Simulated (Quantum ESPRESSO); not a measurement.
# Angle-resolved view of monolayer HfNCl, strain -3 %, part 2 of 4

Aim: the bands that angle-resolved photoemission would see on monolayer HfNCl, strain -3 %, and the vacuum level. Spin–orbit coupling is left out of the bands unless a step names it.

Quantum ESPRESSO 7.5; DFT, PBEsol, plane waves, ultrasoft GBRV pseudopotentials, scalar-relativistic.

So far, gap on the k-mesh (eV): step 2 (relaxation) 2.39.

## 3. Self-consistent run

The self-consistent run comes first.

File scf.in:

```
&control
  calculation = 'scf'
  prefix = 'pes'
  outdir = './tmp'
  pseudo_dir = './pp'
  tprnfor = .true.
/
&system
  ibrav = 0
  nat = 6
  ntyp = 3
  ecutwfc = 40.0
  ecutrho = 200.0
  occupations = 'smearing'
  nbnd = 32
  smearing = 'fd'
  degauss = 0.00147
/
&electrons
  conv_thr = 3.6e-08
  mixing_beta = 0.3
  electron_maxstep = 120
  mixing_mode = 'local-TF'
/
ATOMIC_SPECIES
Cl 35.4500 cl_pbesol_v1.4.uspp.F.UPF
Hf 178.4900 hf_pbesol_v1.uspp.F.UPF
N 14.0070 n_pbesol_v1.2.uspp.F.UPF
CELL_PARAMETERS angstrom
 3.457649170 0.000000000 0.000000000
 -1.728824590 2.994410620 0.000000000
 0.000000000 0.000000000 21.205205690
ATOMIC_POSITIONS crystal
Cl 0.333333330 0.666666670 0.648420070
Hf 0.666666670 0.333333330 0.562905520
N 0.000000000 0.000000000 0.540132970
N 0.666666670 0.333333330 0.459867030
Hf 0.000000000 0.000000000 0.437094480
Cl 0.333333330 0.666666670 0.351579930
K_POINTS automatic
12 12 1 0 0 0
```

Command:

```sh
$ OMP_NUM_THREADS=1 mpirun -n 4 pw.x -nk 4 -in scf.in > scf.out
```

Output:

```text
[banner, memory and clock lines left out]
Program PWSCF v.7.5 starts

          URL

     Message from routine setup:
     using ibrav=0 with symmetry is DISCOURAGED, use correct ibrav instead

     G-vector sticks info

     bravais-lattice index     =            0
     lattice parameter (alat)  =       6.5340  a.u.
     unit-cell volume          =    1481.6014 (a.u.)^3
     number of atoms/cell      =            6
     number of atomic types    =            3
     number of electrons       =        48.00
     number of Kohn-Sham states=           32
     kinetic-energy cutoff     =      40.0000  Ry
     charge density cutoff     =     200.0000  Ry
     scf convergence threshold =      3.6E-08
     mixing beta               =       0.3000
     number of iterations used =            8  local-TF  mixing
     Exchange-correlation= SLA  PW   PSX  PSC
                           (   1   4  10   8   0   0   0)

     celldm(1)=   6.534010  celldm(2)=   0.000000  celldm(3)=   0.000000
     celldm(4)=   0.000000  celldm(5)=   0.000000  celldm(6)=   0.000000

     crystal axes: (cart. coord. in units of alat)
               a(1) = (   1.000000   0.000000   0.000000 )
               a(2) = (  -0.500000   0.866025   0.000000 )
               a(3) = (   0.000000   0.000000   6.132839 )

     reciprocal axes: (cart. coord. in units 2 pi/alat)
               b(1) = (  1.000000  0.577351 -0.000000 )
               b(2) = (  0.000000  1.154701  0.000000 )
               b(3) = (  0.000000 -0.000000  0.163057 )

     PseudoPot. # 1 for Cl read from file:
     ./pp/cl_pbesol_v1.4.uspp.F.UPF
     Pseudo is Ultrasoft + core correction, Zval =  7.0
     Generated by new atomic code, or converted to UPF format
     Using radial grid of  909 points,  6 beta functions with:
                l(1) =   0
                l(2) =   0
                l(3) =   1
                l(4) =   1
                l(5) =   2
                l(6) =   2
     Q(r) pseudized with  8 coefficients,  rinner =    1.300   1.300   1.300
                                                       1.300   1.300

     PseudoPot. # 2 for Hf read from file:
     ./pp/hf_pbesol_v1.uspp.F.UPF
     Pseudo is Ultrasoft + core correction, Zval = 12.0
     Generated by new atomic code, or converted to UPF format
     Using radial grid of  921 points,  8 beta functions with:
                l(1) =   0
                l(2) =   0
                l(3) =   0
                l(4) =   1
                l(5) =   1
                l(6) =   2
                l(7) =   2
                l(8) =   3
     Q(r) pseudized with  6 coefficients,  rinner =    1.200   1.200   1.200
                                                       1.200   1.200   1.200
                                                       1.200

     PseudoPot. # 3 for N  read from file:
     ./pp/n_pbesol_v1.2.uspp.F.UPF
     Pseudo is Ultrasoft + core correction, Zval =  5.0
     Generated by new atomic code, or converted to UPF format
     Using radial grid of  729 points,  4 beta functions with:
                l(1) =   0
                l(2) =   0
                l(3) =   1
                l(4) =   1
     Q(r) pseudized with  8 coefficients,  rinner =    0.900   0.900   0.900

     atomic species   valence    mass     pseudopotential
     Cl                7.00    35.45000     Cl( 1.00)
     Hf               12.00   178.49000     Hf( 1.00)
     N                 5.00    14.00700     N ( 1.00)

     12 Sym. Ops., with inversion, found ( 6 have fractional translation)

   Cartesian axes

     site n.     atom                  positions (alat units)
         1        Cl     tau(   1) = (  -0.0000000   0.5773500   3.9766559  )
         2        Hf     tau(   2) = (   0.5000000   0.2886750   3.4522089  )
         3        N      tau(   3) = (   0.0000000   0.0000000   3.3125485  )
         4        N      tau(   4) = (   0.5000000   0.2886750   2.8202905  )
         5        Hf     tau(   5) = (   0.0000000   0.0000000   2.6806301  )
         6        Cl     tau(   6) = (  -0.0000000   0.5773500   2.1561831  )

     number of k points=    19  Fermi-Dirac smearing, width (Ry)=  0.0015
                       cart. coord. in units 2pi/alat
        k(    1) = (   0.0000000   0.0000000   0.0000000), wk =   0.0138889
        k(    2) = (   0.0000000   0.0962251   0.0000000), wk =   0.0833333
        k(    3) = (   0.0000000   0.1924502   0.0000000), wk =   0.0833333
        k(    4) = (   0.0000000   0.2886753   0.0000000), wk =   0.0833333
        k(    5) = (   0.0000000   0.3849004   0.0000000), wk =   0.0833333
        k(    6) = (   0.0000000   0.4811254   0.0000000), wk =   0.0833333
        k(    7) = (   0.0000000  -0.5773505   0.0000000), wk =   0.0416667
        k(    8) = (   0.0833333   0.1443376   0.0000000), wk =   0.0833333
        k(    9) = (   0.0833333   0.2405627   0.0000000), wk =   0.1666667
        k(   10) = (   0.0833333   0.3367878   0.0000000), wk =   0.1666667
        k(   11) = (   0.0833333   0.4330129   0.0000000), wk =   0.1666667
        k(   12) = (   0.0833333   0.5292380   0.0000000), wk =   0.1666667
        k(   13) = (   0.1666667   0.2886753   0.0000000), wk =   0.0833333
        k(   14) = (   0.1666667   0.3849004   0.0000000), wk =   0.1666667
        k(   15) = (   0.1666667   0.4811254   0.0000000), wk =   0.1666667
        k(   16) = (   0.1666667   0.5773505   0.0000000), wk =   0.0833333
        k(   17) = (   0.2500000   0.4330129   0.0000000), wk =   0.0833333
        k(   18) = (   0.2500000   0.5292380   0.0000000), wk =   0.1666667
        k(   19) = (   0.3333333   0.5773505   0.0000000), wk =   0.0277778

     Dense  grid:    70819 G-vectors     FFT dimensions: (  30,  30, 192)

     Smooth grid:    50591 G-vectors     FFT dimensions: (  27,  27, 162)

     Check: negative core charge=   -0.000017

     Initial potential from superposition of free atoms

     starting charge      44.0000, renormalised to      48.0000

     negative rho (up, down):  2.540E-01 0.000E+00
     Starting wfcs are   42 randomized atomic wfcs

     per-process dynamical memory:    84.0 Mb

     Self-consistent Calculation

     iteration #  1     ecut=    40.00 Ry     beta= 0.30
     Davidson diagonalization with overlap
     ethr =  1.00E-02,  avg # of iterations =  2.6

     negative rho (up, down):  2.360E-01 0.000E+00

     total energy              =    -425.51862402 Ry
     estimated scf accuracy    <      15.15492652 Ry

     iteration #  2     ecut=    40.00 Ry     beta= 0.30
     Davidson diagonalization with overlap
     ethr =  1.00E-02,  avg # of iterations =  1.0

[...]
iteration # 12     ecut=    40.00 Ry     beta= 0.30
     Davidson diagonalization with overlap
     ethr =  1.52E-05,  avg # of iterations =  5.5

     negative rho (up, down):  2.563E-01 0.000E+00

     total energy              =    -424.50805116 Ry
     estimated scf accuracy    <       0.00882113 Ry

     iteration # 13     ecut=    40.00 Ry     beta= 0.30
     Davidson diagonalization with overlap
     ethr =  1.52E-05,  avg # of iterations =  3.6

     negative rho (up, down):  2.518E-01 0.000E+00

     total energy              =    -424.50995459 Ry
     estimated scf accuracy    <       0.00040253 Ry

     iteration # 14     ecut=    40.00 Ry     beta= 0.30
     Davidson diagonalization with overlap
     ethr =  8.39E-07,  avg # of iterations =  6.4

     negative rho (up, down):  2.452E-01 0.000E+00

     total energy              =    -424.50936974 Ry
     estimated scf accuracy    <       0.00163703 Ry

     iteration # 15     ecut=    40.00 Ry     beta= 0.30
     Davidson diagonalization with overlap
     ethr =  8.39E-07,  avg # of iterations =  4.6

     negative rho (up, down):  2.435E-01 0.000E+00

     total energy              =    -424.50977006 Ry
     estimated scf accuracy    <       0.00033165 Ry

     iteration # 16     ecut=    40.00 Ry     beta= 0.30
     Davidson diagonalization with overlap
     ethr =  6.91E-07,  avg # of iterations =  2.1

     negative rho (up, down):  2.432E-01 0.000E+00

     total energy              =    -424.50981845 Ry
     estimated scf accuracy    <       0.00000735 Ry

     iteration # 17     ecut=    40.00 Ry     beta= 0.30
     Davidson diagonalization with overlap
     ethr =  1.53E-08,  avg # of iterations =  4.7

     negative rho (up, down):  2.434E-01 0.000E+00

     total energy              =    -424.50982207 Ry
     estimated scf accuracy    <       0.00001847 Ry

     iteration # 18     ecut=    40.00 Ry     beta= 0.30
     Davidson diagonalization with overlap
     ethr =  1.53E-08,  avg # of iterations =  3.2

     negative rho (up, down):  2.433E-01 0.000E+00

     total energy              =    -424.50982510 Ry
     estimated scf accuracy    <       0.00000018 Ry

     iteration # 19     ecut=    40.00 Ry     beta= 0.30
     Davidson diagonalization with overlap
     ethr =  3.70E-10,  avg # of iterations =  4.5

     negative rho (up, down):  2.433E-01 0.000E+00

     total energy              =    -424.50982513 Ry
     estimated scf accuracy    <       0.00000075 Ry

     iteration # 20     ecut=    40.00 Ry     beta= 0.30
     Davidson diagonalization with overlap
     ethr =  3.70E-10,  avg # of iterations =  3.4

     negative rho (up, down):  2.433E-01 0.000E+00

     total energy              =    -424.50982519 Ry
     estimated scf accuracy    <       0.00000004 Ry

     iteration # 21     ecut=    40.00 Ry     beta= 0.30
     Davidson diagonalization with overlap
     ethr =  9.28E-11,  avg # of iterations =  4.1

     negative rho (up, down):  2.433E-01 0.000E+00

     total energy              =    -424.50982520 Ry
     estimated scf accuracy    <       0.00000010 Ry

     iteration # 22     ecut=    40.00 Ry     beta= 0.30
     Davidson diagonalization with overlap
     ethr =  9.28E-11,  avg # of iterations =  2.7

     negative rho (up, down):  2.433E-01 0.000E+00

     End of self-consistent calculation

          k = 0.0000 0.0000 0.0000 (  6381 PWs)   bands (ev):

   -60.3266 -60.3070 -29.3603 -28.9900 -28.9872 -28.9872 -28.9281 -28.9280
   -15.0284 -14.7577 -13.2021 -12.3984  -4.1006  -3.7570  -3.7570  -3.4054
    -3.1695  -3.1695  -2.2731  -0.9468  -0.9468  -0.9078  -0.9078   0.4156
     3.9225   3.9225   4.4687   4.9867   4.9867   5.0727   5.4836   5.9013

          k = 0.0000 0.0962 0.0000 (  6397 PWs)   bands (ev):

   -60.3252 -60.3062 -29.3548 -29.0337 -28.9949 -28.9750 -28.9550 -28.9334
   -14.9541 -14.7088 -13.1694 -12.3592  -4.0920  -4.0820  -3.6897  -3.3669
    -3.0500  -3.0254  -2.0906  -1.3121  -1.1341  -1.0769  -0.9140   0.3829
     3.9718   3.9817   4.4238   5.0549   5.2652   5.3784   5.6687   6.0237

          k = 0.0000 0.1925 0.0000 (  6369 PWs)   bands (ev):

   -60.3215 -60.3042 -29.3425 -29.1189 -29.0243 -29.0154 -28.9740 -28.9479
   -14.7572 -14.5791 -13.0708 -12.2542  -4.4191  -4.0512  -3.6281  -3.5014
    -2.7285  -2.7240  -2.0620  -1.8425  -1.5334  -1.3193  -0.9995   0.1958
     4.0701   4.1293   4.5818   5.2262   5.7353   5.9843   6.1317   6.4436

          k = 0.0000 0.2887 0.0000 (  6329 PWs)   bands (ev):

   -60.3163 -60.3017 -29.3410 -29.2288 -29.0972 -29.0427 -28.9805 -28.9679
   -14.5076 -14.4098 -12.9058 -12.1179  -4.6417  -4.0183  -3.7251  -3.2403
    -3.1225  -2.6512  -2.3079  -1.7894  -1.5765  -1.4866  -1.0527  -0.0801
     4.2681   4.3285   4.8121   5.4303   5.9809   6.5291   6.6792   7.0516

          k = 0.0000 0.3849 0.0000 (  6314 PWs)   bands (ev):

[...]
k = 0.0000 0.4811 0.0000 (  6304 PWs)   bands (ev):

[...]
k = 0.0000-0.5774 0.0000 (  6314 PWs)   bands (ev):

[...]
k = 0.0833 0.1443 0.0000 (  6377 PWs)   bands (ev):

[...]
k = 0.0833 0.2406 0.0000 (  6349 PWs)   bands (ev):

[...]
k = 0.0833 0.3368 0.0000 (  6338 PWs)   bands (ev):

[...]
k = 0.0833 0.4330 0.0000 (  6319 PWs)   bands (ev):

[...]
k = 0.0833 0.5292 0.0000 (  6297 PWs)   bands (ev):

[...]
k = 0.1667 0.2887 0.0000 (  6339 PWs)   bands (ev):

[...]
k = 0.1667 0.3849 0.0000 (  6324 PWs)   bands (ev):

[...]
k = 0.1667 0.4811 0.0000 (  6320 PWs)   bands (ev):

[...]
k = 0.1667 0.5774 0.0000 (  6302 PWs)   bands (ev):

[...]
k = 0.2500 0.4330 0.0000 (  6337 PWs)   bands (ev):

[...]
k = 0.2500 0.5292 0.0000 (  6317 PWs)   bands (ev):

   -60.3014 -60.2980 -29.3909 -29.3803 -29.2233 -29.1283 -29.0601 -29.0224
   -14.0320 -14.0300 -12.1688 -11.9275  -4.6914  -4.0676  -3.7703  -3.4603
    -3.0951  -3.0423  -3.0266  -2.1343  -1.7152  -1.4099  -0.7778   0.0079
     2.9992   4.0166   5.5948   5.7111   6.3920   6.6289   7.2465   7.8339

          k = 0.3333 0.5774 0.0000 (  6324 PWs)   bands (ev):

   -60.2992 -60.2992 -29.3731 -29.3731 -29.2575 -29.1510 -29.0413 -29.0413
   -14.0098 -14.0065 -12.0148 -12.0148  -4.3548  -4.3548  -3.5571  -3.5114
    -3.5114  -2.9240  -2.9041  -2.0536  -2.0536  -1.0885  -1.0885   0.0545
     2.8072   3.8225   5.6505   5.6505   6.6164   6.8252   7.6087   7.6087

     the Fermi energy is     1.6064 ev

!    total energy              =    -424.50982520 Ry
     estimated scf accuracy    <          8.3E-09 Ry
     smearing contrib. (-TS)   =       0.00000000 Ry
     internal energy E=F+TS    =    -424.50982520 Ry

     The total energy is F=E-TS. E is the sum of the following terms:
     one-electron contribution =   -2375.89322327 Ry
     hartree contribution      =    1193.79025178 Ry
     xc contribution           =    -180.43565940 Ry
     ewald contribution        =     938.02880569 Ry

     convergence has been achieved in  22 iterations

     negative rho (up, down):  2.433E-01 0.000E+00

     Forces acting on atoms (cartesian axes, Ry/au):

     atom    1 type  1   force =     0.00000000   -0.00000000    0.00245151
     atom    2 type  2   force =     0.00000000    0.00000000    0.00165036
     atom    3 type  3   force =     0.00000000   -0.00000000    0.00134833
     atom    4 type  3   force =     0.00000000    0.00000000   -0.00134833
     atom    5 type  2   force =     0.00000000    0.00000000   -0.00165036
     atom    6 type  1   force =     0.00000000    0.00000000   -0.00245151

     Total force =     0.004594     Total SCF correction =     0.000249

     XML data file, charge density, pseudopotentials, collected wavefunctions

                                        0.00s GPU  (     514 calls)
```

Wall time 1.7 min (4 MPI ranks of Intel Xeon at 2.70GHz, shared host).

Numbers from this step:

| Quantity | Value |
| --- | --- |
| free energy | -5775.7504 eV |
| Fermi energy | 1.606 eV |

## 4. Planar potential and vacuum level

pp.x writes the bare plus Hartree potential and average.x takes its planar mean, whose flat part in the vacuum is the vacuum level.

File pp.in:

```
&inputpp
  prefix = 'pes'
  outdir = './tmp'
  filplot = 'v.dat'
  plot_num = 11
/
```

File average.in:

```
1
v.dat
1.0
400
3
3.779
```

Command:

```sh
$ OMP_NUM_THREADS=1 pp.x -in pp.in > pp.out
$ OMP_NUM_THREADS=1 average.x < average.in > average.out
```

Output:

```text
[banner, memory and clock lines left out]
Program POST-PROC v.7.5 starts

          URL

     ./tmp/pes.save/

     IMPORTANT: XC functional enforced from input :
     Exchange-correlation= PBESOL
                           (   1   4  10   8   0   0   0)
     Any further DFT definition will be discarded
     Please, verify this is what you really want

     G-vector sticks info

     Check: negative core charge=   -0.000017

     negative rho (up, down):  2.433E-01 0.000E+00

     Calling punch_plot, plot_num =  11
     Writing data to file  v.dat
     Message from routine chdens:
     namelist plot not found or invalid, exiting
```

It took 5 s on 1 MPI rank.

Numbers from this step:

```
ionisation potential, upper face                                    : 6.465 eV
upper vacuum level less the lowest empty level (Kohn–Sham affinity) : 4.073 eV
ionisation potential, lower face                                    : 6.465 eV
```

From the valence-band maximum. Planar mean, electrostatic potential against z:

```csv
z (Å),"planar mean, electrostatic potential (eV)"
0.0,6.47
0.5,6.47
1.0,6.46
1.5,6.46
2.0,6.46
2.5,6.46
3.0,6.46
3.5,6.46
4.0,6.46
4.5,6.46
5.0,6.45
5.5,6.41
6.0,6.17
6.5,4.78
7.0,-2.49
7.5,-11.7
8.0,-3.09
8.5,-2.91
9.0,-5.31
9.5,-10.3
10.0,-8.24
10.5,1.12
11.0,-2.93
11.5,-12.5
12.0,-6.05
12.5,-4.31
13.0,-1.57
13.5,-9.15
14.0,-8.09
14.5,3.07
15.0,5.86
15.5,6.35
16.0,6.44
16.5,6.46
17.0,6.46
17.5,6.46
18.0,6.46
18.5,6.46
19.0,6.46
19.5,6.46
20.0,6.47
20.5,6.47
21.0,6.47
```

(Part 2 of 4 ends here.)

[Logs are printed without paths, hosts, clocks, repeated set-up lines and the standing remarks that a program may print on its own settings, such as how far it seeks lower states.]

[Hosts, paths, dates, database ids (printed as entryN), source tags and the programs' standing remarks are cut or masked in the printed files.]

[Maps of the electrostatic potential energy from the unnamed code leave out the sawtooth potential of an applied field or a dipole correction, so their vacuum need not be flat; work functions include it.]
